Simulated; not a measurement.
# Inequivalent k-points of a 6×6×2 mesh for tetragonal LaBiS₂O

## Problem

LaBiS₂O in the space group P4/nmm is a layered crystal with 10 atoms in its tetragonal cell. A band-structure program solves the one-electron problem at every point of a mesh in reciprocal space, but points related by symmetry need to be solved only once. The cost of a ground-state run is close to proportional to the number of inequivalent points, so this number is worth knowing before the run starts.

The mesh is Γ-centred and the crystal is non-magnetic.

| quantity | symbol | value | unit | origin |
| --- | --- | --- | --- | --- |
| divisions along reciprocal vector 1 | n_1 | 6 | – | setting of the run |
| divisions along reciprocal vector 2 | n_2 | 6 | – | setting of the run |
| divisions along reciprocal vector 3 | n_3 | 2 | – | setting of the run |
| order of the point group | ∣P∣ | 16 | – | from the space group |
| order of the group acting on k (point group with k → −k added) | ∣G∣ | 16 | – | from the space group |
| mesh points with k ≡ −k | F(I) | 8 | – | 2 for each even division and 1 for each odd one, multiplied |

(a) Show which k-points have equal band energies, and decide whether time reversal adds anything to the point group here.

(b) Estimate the number of inequivalent points by a single division, and say on which side of the true number the estimate must lie.

(c) Derive an exact count from the mesh points that each operation leaves in place, and carry it out.

(d) Find the saving against the full mesh, and the count if a distortion left time reversal as the only symmetry.

## Solution

### Equal energies at different k

Let ψ be a Bloch state of energy E_n(k), so that for every lattice vector T

ψ(r + T) = exp(ik·T) ψ(r).

A space-group operation takes r to Rr + τ, where τ may be a fractional translation. It commutes with the Hamiltonian, so the moved state

φ(r) = ψ(R⁻¹(r − τ))

has the same energy. Since R⁻¹T is also a lattice vector,

φ(r + T) = exp(ik·R⁻¹T) φ(r) = exp(i(Rk)·T) φ(r).

The moved state therefore belongs to Rk, and

E_n(Rk) = E_n(k).

The translation τ has dropped out, so the glide planes and screw axes of P4/nmm count as plain mirrors and rotations.

Without spin–orbit coupling the Hamiltonian is real, and the complex conjugate of ψ is a state of equal energy at −k:

E_n(−k) = E_n(k).

With spin–orbit coupling, which is strong for bismuth, time reversal also flips the spin, but the set of energies at −k is still that at k. The group G acting on k is thus the point group with inversion added. P4/nmm already has an inversion centre, so time reversal adds nothing and ∣G∣ = ∣P∣ = 16.

### The rough division

The mesh holds

N = n₁ n₂ n₃ = 6 × 6 × 2 = 72 points.

No point can have more than ∣G∣ different images, so the number of inequivalent points is at least

N/∣G∣ = 72/16 = 4.50.

This is a lower bound, because a point on a mirror plane or an axis has fewer images.

### From images to fixed points

Two k-points that differ by a reciprocal-lattice vector are the same point, written k ≡ k′. Let G_k be the set of operations that leave k in place in this sense. Two operations R and R′ send k to the same image exactly when R⁻¹R′ belongs to G_k. Each image is therefore reached ∣G_k∣ times, and the number of different images is

m(k) = ∣G∣/∣G_k∣.

Now count all pairs (R, k) with Rk ≡ k in two ways. Summed over operations, they number Σ_R F(R), where F(R) is the number of mesh points fixed by R. Summed over points, they give

Σ_R F(R) = Σ_k ∣G_k∣ = ∣G∣ Σ_k 1/m(k).

A set of m equivalent points contributes m × 1/m = 1 to the last sum, which is therefore the number of inequivalent points. This is Burnside's lemma:

N_irr = (1/∣G∣) Σ_R F(R).

It requires that G map the mesh onto itself, which holds because the mesh is Γ-centred and n₁ = n₂.

### Fixed points on this mesh

Label the points by integers (i, j, l), with k = (i/6, j/6, l/2) in the reciprocal basis. The integers i and j count modulo 6, and l modulo 2. The operations change signs and exchange i with j.

The horizontal mirror sends l to −l. Both l = 0 and l = 1 are unchanged modulo 2, so this mirror fixes the whole mesh. Combining it with any other operation leaves F unaltered, and only one member of each pair needs to be worked out:

- The identity, paired with the horizontal mirror, fixes all 72 points.
- A vertical mirror i → −i, paired with a horizontal twofold rotation, requires i = 0 or 3: F = 2 × 6 × 2 = 24.
- A diagonal mirror i ↔ j, paired with a diagonal twofold rotation, requires i = j: F = 6 × 2 = 12. The other diagonal requires i ≡ −j and gives the same number.
- Inversion, paired with the vertical twofold rotation, requires i and j each to be 0 or 3: F = 2 × 2 × 2 = 8.
- A fourfold rotation, paired with a fourfold rotoinversion, requires i = j = 0 or i = j = 3: F = 2 × 2 = 4.

operations of G on this mesh, gathered by kind and by the number of mesh points that each leaves in place (from the rotation matrices in the basis of the cell: F counts the solutions of (Rᵀ − 1)k = integer vector on the mesh):

| kind of operation | number of operations | fixed points F of each | product |
| --- | --- | --- | --- |
| identity | 1 | 72 | 72 |
| mirror | 1 | 72 | 72 |
| mirror | 2 | 24 | 48 |
| twofold rotation | 2 | 24 | 48 |
| mirror | 2 | 12 | 24 |
| twofold rotation | 2 | 12 | 24 |
| inversion | 1 | 8 | 8 |
| twofold rotation | 1 | 8 | 8 |
| fourfold rotation | 2 | 4 | 8 |
| fourfold rotoinversion | 2 | 4 | 8 |

The products add up to

Σ_R F(R) = 72 + 72 + 48 + 48 + 24 + 24 + 8 + 8 + 8 + 8 = 320,

and the exact count is

N_irr = 320/16 = 20.

A direct enumeration confirms it. Sign changes bring i and j into the range 0 to 3, and the exchange allows j ≤ i. This leaves 1 + 2 + 3 + 4 = 10 points in each layer, and there are two layers.

The sum also shows where the rough division falls short. The identity contributes 72, which is the rough estimate of 4.50. The horizontal mirror contributes another 72, the four vertical mirrors 48 + 24 = 72, and the four horizontal twofold rotations 72 again. The remaining operations add 4 × 8 = 32, or 2 points after division, so that 4 × 4.50 + 2 = 20.

### Saving, and the cost of lost symmetry

The saving against the full mesh is

N/N_irr = 72/20 = 3.60,

which is a share

η = 3.60/16 = 0.23

of the ideal factor ∣G∣.

If only k → −k survives, the same lemma with two operations gives

N_TR = (N + F(I))/2 = (72 + 8)/2 = 40.

A milder loss of symmetry lies in between: a distortion within the layers that removes the fourfold axis but keeps some of the other operations gives a count above 20 and at most 40. The full 72 points can be needed only if k → −k is lost too, as may happen in a magnetic crystal without an inversion centre when spin–orbit coupling or non-collinear spins are included.

| step | symbol | value | unit |
| --- | --- | --- | --- |
| points in the mesh | N | 72 | – |
| rough estimate | N/∣G∣ | 4.50 | – |
| sum of the products | Σ_R F(R) | 320 | – |
| irreducible k-points | N_irr | 20 | – |
| saving against the full mesh | N/N_irr | 3.60 | – |
| share of the ideal saving that is reached | η | 0.23 | – |
| count with time reversal alone | N_TR | 40 | – |

### Comparison with the program's own reduction

| quantity | model | reference value | unit | model less reference |
| --- | --- | --- | --- | --- |
| irreducible k-points, against the number that the program reduced the mesh to | 20 | 20 (a) | – | 0 |
| rough estimate, against the same number | 4.50 | 20 (a) | – | −15.5 (−78 %) |

(a) Full calculation: unnamed code, DFT, r2SCAN, plane waves, PAW; PAW set soft_1.

The reference is the number of points to which the unnamed program reduced this mesh in an r2SCAN run. Starting structures of one or more of the runs came from the Materials Project.

The exact count agrees, as it must if the program recognises the symmetry of the relaxed structure: both numbers follow from the same group theory, and neither depends on the functional. The program did find all 16 operations, as its output states. The count alone would not prove this: since the horizontal mirror moves no mesh point, half of them would give the same count, provided they kept the full square symmetry within the layers.

The rough estimate is 78 % too low and would be a poor basis for planning this run.

## Rule of thumb

For a Γ-centred n×n×2 mesh with even n, the enumeration above runs from 0 to n/2 in each layer and gives

N_irr = (n/2 + 1)(n/2 + 2).

For large n this approaches n²/4 out of 2n² points, so the saving tends to 8 and never to 16. The full factor ∣G∣ is approached only when all three divisions are large. The rule holds for a primitive tetragonal cell whose group on k is the full one of order 16; a distortion that lowers this group can make it an underestimate.

Measured cost of this study's runs, whether or not they are used above (r2SCAN, LaBiS2O, 10 atoms, k-mesh 6×6×2, cutoff 500 eV), all on 1 × NVIDIA H100 80GB HBM3 (shared by up to 6 runs) with 3 threads of AMD EPYC 7R13 (Zen 3), shared host:

| run | wall time |
| --- | --- |
| cell relaxation | 23 s |
| SCF and bands | 14 s |
